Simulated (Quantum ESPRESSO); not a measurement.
# CaF2 (Fm-3m): cell and dielectric tensors by ph.x

Aim: the relaxed cell of CaF2 (Fm-3m) and its electronic and static dielectric tensors, which screen a charged defect from its periodic copies.

Calculated with Quantum ESPRESSO 7.5; Quantum ESPRESSO plane-wave DFT, PBEsol, GBRV 1.5 PBEsol potentials.

The experiments to compare with:

For CaF2, fluorite (Bridgman-grown crystal machined into a cylinder, 15 K), “Microwave characterisation of CaF2 at cryogenic temperatures using a dielectric resonator technique” (2012, arxiv:1209.0110) gives, by TE011 dielectric resonator: static dielectric constant (real relative permittivity at 29.25 GHz, 15 K) 6.483 ± 0.026 [Microwave value at 29.25 GHz; abstract gives 6.484 at 15 K; uncertainty dominated by …].

This is a report of a sequence of runs, with most program output left out.

### Step 1. The starting structure

It takes space group Fm-3m (No. 225, cubic). The conventional cell has a = 5.516 Å, b = 5.516 Å, c = 5.516 Å, α = 90.00°, β = 90.00°, γ = 90.00°. Ca has 8 F at 2.39 Å nearest. Nearest to F lie 4 Ca at 2.39 Å. Farther neighbours and most contacts between anions are not listed.

### Step 2. Relaxing cell and atoms

Linear response needs a structure at rest, so cell and atoms are relaxed first, and a last SCF run takes the basis of the final cell.

Contents of pw.in:

```
&CONTROL
  calculation = 'vc-relax'
  prefix = 'pwscf'
  outdir = './tmp'
  pseudo_dir = './pseudo'
  tprnfor = .true.
  tstress = .true.
  disk_io = 'low'
  nstep = 70
  forc_conv_thr = 0.00019
  etot_conv_thr = 0.0001
/
&SYSTEM
  ibrav = 0
  nat = 3
  ntyp = 2
  ecutwfc = 40
  ecutrho = 324
  nbnd = 16
  occupations = 'fixed'
/
&ELECTRONS
  conv_thr = 3d-09
  electron_maxstep = 100
  mixing_beta = 0.5
/
&IONS
  ion_dynamics = 'bfgs'
/
&CELL
  press_conv_thr = 0.3
/
ATOMIC_SPECIES
Ca    40.0780 ca_pbesol_v1.uspp.F.UPF
F     18.9984 f_pbesol_v1.4.uspp.F.UPF
CELL_PARAMETERS angstrom
   0.0000000000    2.7580260000    2.7580260000
   2.7580260000    0.0000000000    2.7580260000
   2.7580260000    2.7580260000    0.0000000000
ATOMIC_POSITIONS crystal
Ca     0.0000000000    0.0000000000    0.0000000000
F      0.7500000000    0.7500000000    0.7500000000
F      0.2500000000    0.2500000000    0.2500000000
K_POINTS automatic
8 8 8 0 0 0
```

Started as:

```sh
$ OMP_NUM_THREADS=1 mpirun -n 8 pw.x -nk 8 -in pw.in > pw.out
```

Run time: 9.7 s. Hardware: 8 MPI ranks of Arm Neoverse V2, shared host; peak memory 0.59 GiB; 77 s of CPU time.

The volume goes from 41.96 to 39.72 Å³, a change of -5.3 %.

### Step 3. Response to a field and to displacements

After an SCF run on the relaxed cell, ph.x solves the response to a uniform field (electronic tensor, Born charges) and to each displacement at the zone centre; dynmat.x imposes the sum rule and adds the polar modes' share, which gives the static tensor.

Contents of pw.in:

```
&CONTROL
  calculation = 'scf'
  prefix = 'pwscf'
  outdir = './tmp'
  pseudo_dir = './pseudo'
  tprnfor = .true.
  disk_io = 'low'
/
&SYSTEM
  ibrav = 0
  nat = 3
  ntyp = 2
  ecutwfc = 40
  ecutrho = 324
  nbnd = 16
  occupations = 'fixed'
/
&ELECTRONS
  conv_thr = 3d-09
  electron_maxstep = 100
  mixing_beta = 0.5
/
ATOMIC_SPECIES
Ca    40.0780 ca_pbesol_v1.uspp.F.UPF
F     18.9984 f_pbesol_v1.4.uspp.F.UPF
CELL_PARAMETERS angstrom
   0.0000000000    2.7079922612    2.7079922612
   2.7079922612    0.0000000000    2.7079922612
   2.7079922612    2.7079922612    0.0000000000
ATOMIC_POSITIONS crystal
Ca     0.0000000000    0.0000000000    0.0000000000
F      0.7500000000    0.7500000000    0.7500000000
F      0.2500000000    0.2500000000    0.2500000000
K_POINTS automatic
8 8 8 0 0 0
```

Contents of ph.in:

```
dielectric tensors
&INPUTPH
  prefix = 'pwscf'
  outdir = './tmp'
  tr2_ph = 1d-15
  epsil = .true.
  trans = .true.
  fildyn = 'dyn'
  alpha_mix(1) = 0.5
/
0.0 0.0 0.0
```

Contents of dynmat.in:

```
&INPUT
  fildyn = 'dyn'
  asr = 'crystal'
  lperm = .true.
/
```

Started as:

```sh
$ OMP_NUM_THREADS=1 mpirun -n 8 pw.x -nk 8 -in pw.in > pw.out
$ OMP_NUM_THREADS=1 mpirun -n 8 ph.x -nk 8 -in ph.in > ph.out
$ OMP_NUM_THREADS=1 dynmat.x -in dynmat.in > dynmat.out
```

Wall time 51 s (8 MPI ranks); peak memory 0.76 GiB.

dynmat.x ends with

```
# mode   [cm-1]    [THz]      IR
    1     -0.00   -0.0000    0.0000
    2     -0.00   -0.0000    0.0000
    3      0.00    0.0000    0.0000
    4    251.32    7.5345    6.6403
    5    251.32    7.5345    6.6403
    6    251.32    7.5345    6.6403
    7    320.53    9.6093    0.0000
    8    320.53    9.6093    0.0000
    9    320.53    9.6093    0.0000

Electronic dielectric permittivity tensor (relative, adimensional)
         2.315679    0.000000   -0.000000
         0.000000    2.315679   -0.000000
        -0.000000   -0.000000    2.315679

 ... with zone-center polar mode contributions
         7.961143    0.000000    0.000000
         0.000000    7.961143    0.000000
         0.000000   -0.000000    7.961143
```

Electronic dielectric tensor:

```
2.32 0.00 0.00
0.00 2.32 0.00
0.00 0.00 2.32
```

Static dielectric tensor:

```
7.96 0.00 0.00
0.00 7.96 0.00
0.00 0.00 7.96
```

Optical modes at the zone centre without the long-range field (cm⁻¹): 251, 251, 251, 321, 321, 321.

### Step 4. Results

| Item | Value |
| --- | --- |
| electronic dielectric constant, mean | 2.32 |
| static dielectric constant, mean | 7.96 |
| lowest optical mode | 251 cm⁻¹ |
| highest optical mode without the long-range field | 321 cm⁻¹ |

The electrons alone screen by 2.32 on average and the ions raise this to 7.96, so the ions give 71 % of the static constant. All optical modes are real, so the cell is stable against zone-centre distortions; other wavevectors weren't tested. A semilocal functional tends to give too large an electronic constant, the mesh wasn't converged for it, and all is harmonic and at 0 K.

Comparison with the measured values:

| quantity | measured | PBEsol GBRV, Quantum ESPRESSO |
| --- | --- | --- |
| static dielectric constant (mean of the tensor) | 6.483 | 7.96 (+22.8 %) |

Measured values from arxiv:1209.0110 (2012).

Verdict: The static dielectric constant is off by +22.8 %: fair agreement. The grades are ours: good and fair within 10 and 25 % for the static dielectric constant. Zero-point motion and thermal motion (measured at up to 15 K) are not in the computed static dielectric constant.

[Logs are printed without paths, hosts, clocks, repeated set-up lines and the standing remarks that a program may print on its own settings, such as how far it seeks lower states.]

[Hosts, paths, dates, database ids (printed as entryN), source tags and the programs' standing remarks are cut or masked in the printed files.]
